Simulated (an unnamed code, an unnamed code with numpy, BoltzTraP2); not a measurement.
# LiVO2: deformation potentials from strained cells, part 2 of 2

What does a small strain do to the gap and valleys of LiVO2? The cell was relaxed beforehand at this level; its volume lies 5.0 % over that of the starting entry.

unnamed code; DFT PBEsol+U, scalar-relativistic, plane waves, PAW.

So far. Step 5 (Strained cell: uniform, -0.5 %): The pressure is 2.02 GPa.

**8. Strained cell: along z, +0.5 %**

A stretch along z gives the potentials and stresses for that axis.

Input file input.yaml:

```yaml
crystal:
  lattice:
    - [1.4695177755, 0.8484264833, 4.8442073497]
    - [-1.4695177755, 0.8484264833, 4.8442073497]
    - [0.0, -1.6968529665, 4.8442073497]
  atoms:
    - { symbol: Li, position: [1.0, 0.0, 0.0] }
    - { symbol: V, position: [0.5, 0.5, 0.5], spin: 1.7 }
    - { symbol: O, position: [0.2434204919, 0.2434204919, 0.2434204919] }
    - { symbol: O, position: [0.7565795081, 0.7565795081, 0.7565795081] }
kpoints:
  mp_grid: { grid: [9, 9, 9] }
hamiltonian:
  xc: pbesol
  hubbard: { sites: [{ species: V, l: d, u_eff: 3.25 }] }
scf:
  occupations: { method: gaussian, width: 0.01 }
  n_extra_bands: 7
output:
  forces: true
  stress: true
  eigenvalues: true
  populations: true
  eigenstates:
    kpoints:
      - [0.0, -0.340095234, 0.340095234]
      - [-0.340095234, 0.0, 0.340095234]
      - [-0.340095234, 0.340095234, 0.0]
      - [0.5, 0.5, 0.5]
      - [0.0, 0.0, 0.0]
      - [0.0, -0.302182459, 0.302182459]
      - [-0.302182459, 0.0, 0.302182459]
      - [-0.302182459, 0.302182459, 0.0]
  write_potential: true
  volumetric_format: npy
magnetization:
  spin_polarized: true
relax:
  adjacent_minimum: "off"
  f_tol: 0.002
  max_steps: 30
```

On the command line:

```
> dft run input.yaml --threads 2 --pin off --max-ram 5120MiB --backend cpu --events-out ev --progress --plain --runs-dir out
```

Numbers of over 12 decimals in the logs are rounded to 6 here.

Log:

```text
[...]
Crystal: 4 atoms, lattice volume = 36.238 Å³
Basis set: ecut = 420 eV, 695 PW (Γ), FFT grids on a1−a2, a2, −a2+a3, exchange–correlation on 40×72×40 points (8 copies of the dense FFT grid, shifted against one another)
Bands: 21, of which v1, the nominal top of the filled ones, is band 14 counted from 1 (13 counted from 0)
[...]
- { symbol: V, position: [0.500000, 0.500000, 0.500000] }
    - { symbol: O, position: [0.243185, 0.243185, 0.243185] }
    - { symbol: O, position: [0.756815, 0.756815, 0.756815] }
--- Löwdin populations: 4 sites ---
  site symbol       q [e]    m [muB]
     0     Li      2.2847     0.0037
     1      V     11.7431     1.9853
     2      O      6.9045     0.0005
     3      O      6.9045     0.0005
  spilling = 0.005828 (of n_electrons = 28.000000)
[key lines of the parts left out:]
SCF converged after 5 iterations
Magnetization: 2.0000 μB (15.0000 up, 13.0000 down)
Free energy (F): -4211.698360 eV
Fermi energy:    10.845689 eV
P = ⅓ Tr σ = -0.5073 GPa (-5.073 kbar)
```

Wall time 16 s (2 threads of Intel Xeon Platinum 8488C (Sapphire Rapids), shared host); peak memory 0.54 GiB.

From the run's Fermi level; bands 1 to 28 are filled; both spin channels merged, filled and empty levels each in order. Levels at the listed points:

| k1 | k2 | k3 | band 26 (eV) | band 27 (eV) | band 28 (eV) | band 29 (eV) | band 30 (eV) | band 31 (eV) |
| --- | --- | --- | --- | --- | --- | --- | --- | --- |
| 0 | -0.3401 | 0.3401 | -3.89 | -0.9152 | -0.8517 | 0.8458 | 2.194 | 3.13 |
| -0.3401 | 0 | 0.3401 | -3.89 | -0.9152 | -0.8517 | 0.8458 | 2.194 | 3.13 |
| -0.3401 | 0.3401 | 0 | -3.89 | -0.9152 | -0.8517 | 0.8458 | 2.194 | 3.13 |
| 0.5 | 0.5 | 0.5 | -2.792 | -2.361 | -2.361 | 1.083 | 2.265 | 2.752 |
| 0 | 0 | 0 | -2.71 | -2.388 | -2.388 | 1.097 | 2.354 | 2.761 |
| 0 | -0.3022 | 0.3022 | -4.087 | -0.9219 | -0.8389 | 0.8937 | 2.234 | 3.032 |
| -0.3022 | 0 | 0.3022 | -4.087 | -0.9219 | -0.8389 | 0.8937 | 2.234 | 3.032 |
| -0.3022 | 0.3022 | 0 | -4.087 | -0.9219 | -0.8389 | 0.8937 | 2.234 | 3.032 |

**9. Strained cell: along z, -0.5 %**

The opposite sign, so that central differences cancel the even orders.

input.yaml, as its differences from that of step 8:

```diff
@@ -2,5 +2,5 @@
   lattice:
-    - [1.4695177755, 0.8484264833, 4.8442073497]
-    - [-1.4695177755, 0.8484264833, 4.8442073497]
-    - [0.0, -1.6968529665, 4.8442073497]
+    - [1.4695177755, 0.8484264833, 4.7960062816]
+    - [-1.4695177755, 0.8484264833, 4.7960062816]
+    - [0.0, -1.6968529665, 4.7960062816]
   atoms:
```

Log:

```text
[...]
Crystal: 4 atoms, lattice volume = 35.877 Å³
Basis set: ecut = 420 eV, 683 PW (Γ), FFT grids on a1−a2, a2, −a2+a3, exchange–correlation on 40×72×40 points (8 copies of the dense FFT grid, shifted against one another)
Bands: 21, of which v1, the nominal top of the filled ones, is band 14 counted from 1 (13 counted from 0)
[...]
- { symbol: V, position: [0.5, 0.5, 0.500000] }
    - { symbol: O, position: [0.243655, 0.243655, 0.243655] }
    - { symbol: O, position: [0.756345, 0.756345, 0.756345] }
--- Löwdin populations: 4 sites ---
  site symbol       q [e]    m [muB]
     0     Li      2.2846     0.0037
     1      V     11.7448     1.9838
     2      O      6.9038     0.0013
     3      O      6.9038     0.0013
  spilling = 0.005821 (of n_electrons = 28.000000)
[key lines of the parts left out:]
SCF converged after 5 iterations
Magnetization: 2.0000 μB (15.0000 up, 13.0000 down)
Free energy (F): -4211.698347 eV
Fermi energy:    10.981483 eV
P = ⅓ Tr σ = 0.5197 GPa (5.197 kbar)
```

Elapsed: 16 s, on 2 threads; peak memory 0.54 GiB.

From the run's Fermi level; bands 1 to 28 are filled; both spin channels merged, filled and empty levels each in order. Levels at the listed points:

| k1 | k2 | k3 | band 26 (eV) | band 27 (eV) | band 28 (eV) | band 29 (eV) | band 30 (eV) | band 31 (eV) |
| --- | --- | --- | --- | --- | --- | --- | --- | --- |
| 0 | -0.3401 | 0.3401 | -3.875 | -0.9117 | -0.8442 | 0.8375 | 2.182 | 3.146 |
| -0.3401 | 0 | 0.3401 | -3.875 | -0.9117 | -0.8442 | 0.8375 | 2.182 | 3.146 |
| -0.3401 | 0.3401 | 0 | -3.875 | -0.9117 | -0.8442 | 0.8375 | 2.182 | 3.146 |
| 0.5 | 0.5 | 0.5 | -2.82 | -2.366 | -2.366 | 1.085 | 2.262 | 2.743 |
| 0 | 0 | 0 | -2.73 | -2.396 | -2.396 | 1.123 | 2.378 | 2.752 |
| 0 | -0.3022 | 0.3022 | -4.074 | -0.9176 | -0.8286 | 0.8873 | 2.226 | 3.047 |
| -0.3022 | 0 | 0.3022 | -4.074 | -0.9176 | -0.8286 | 0.8873 | 2.226 | 3.047 |
| -0.3022 | 0.3022 | 0 | -4.074 | -0.9176 | -0.8286 | 0.8873 | 2.226 | 3.047 |

**10. Deformation potentials**

Levels of different cells share no zero. Differences between bands need none; single edges are taken against no reference.

This step: DFT PBEsol+U, scalar-relativistic, plane waves, PAW (unnamed code with numpy post-processing).

This step gave:

```
modulus for uniform scaling (Voigt)     : 130.5 GPa
longitudinal constants                  : 264.2, 264.2, 208.1 GPa, along x, y and z of the run's Cartesian frame, ions relaxed
volume deformation potential of the gap : 0.201 eV, dE_gap/dlnV
```

Central differences at +-0.005; hydro per unit volume strain; mean over a degenerate set; potential at the nuclei: smooth potential under a Gaussian of 0.2 Å, mean over atoms; neither reference gives absolute potentials. Deformation, by row:

| strain | band | point | kx (Å⁻¹) | ky (Å⁻¹) | kz (Å⁻¹) | dE/d(strain), from the electrostatic potential at the nuclei (eV) | the same from the deepest semicore band (eV) | lowest branch less the mean (eV) | highest branch less the mean (eV) |
| --- | --- | --- | --- | --- | --- | --- | --- | --- | --- |
| hydro | conduction | Γ-S_0 0.99 | 0.727 | -1.259 | 0 | - | - | - | - |
| hydro | conduction | T | 0 | 0 | -0.652 | - | - | - | - |
| hydro | conduction | Γ | 0 | 0 | 0 | - | - | - | - |
| hydro | valence | Γ-S_0 0.88 | 0.646 | -1.119 | 0 | - | - | - | - |
| xx | conduction | Γ-S_0 0.99 | 0.727 | -1.259 | 0 | - | - | - | - |
| xx | conduction | T | 0 | 0 | -0.652 | - | - | - | - |
| xx | conduction | Γ | 0 | 0 | 0 | - | - | - | - |
| xx | valence | Γ-S_0 0.88 | 0.646 | -1.119 | 0 | - | - | - | - |
| zz | conduction | Γ-S_0 0.99 | 0.727 | -1.259 | 0 | - | - | - | - |
| zz | conduction | T | 0 | 0 | -0.652 | - | - | - | - |
| zz | conduction | Γ | 0 | 0 | 0 | - | - | - | - |
| zz | valence | Γ-S_0 0.88 | 0.646 | -1.119 | 0 | - | - | - | - |

One per cent more volume, by uniform scaling, moves the gap of 1.68 eV by +2 meV.

**11. Outcome**

```
modulus for uniform scaling (Voigt)     : 130.5 GPa
longitudinal constants                  : 264.2, 264.2, 208.1 GPa, along x, y and z of the run's Cartesian frame, ions relaxed
volume deformation potential of the gap : 0.201 eV, dE_gap/dlnV
```

The gap changes by 0.20 eV per unit of uniform volume strain; no pressure coefficient is given, since the simple scheme used here fails for monoclinic and triclinic cells, for very soft cells and where levels near the edge can cross. The gap hardly moves with uniform scaling of the cell. Differences between bands need no reference. Shifts of a single edge depend on the reference, and the one used here is not absolute. The cell carries a net moment that comes from the starting order; the ground state may order otherwise, with other bands. Heavy hole masses rest on level differences of a few meV, which the changing plane-wave count disturbs at this cutoff; they can be off by a quarter. With a net moment the two band edges can belong to opposite spins, so this gap need not be an optical one.

[Launcher and loader lines and one remark on files are left out of these logs.]

[Logs are printed without paths, hosts, clocks, repeated set-up lines and the standing remarks that a program may print on its own settings, such as how far it seeks lower states.]

[Hosts, paths, dates, database ids (printed as entryN), source tags and the programs' standing remarks are cut or masked in the printed files.]
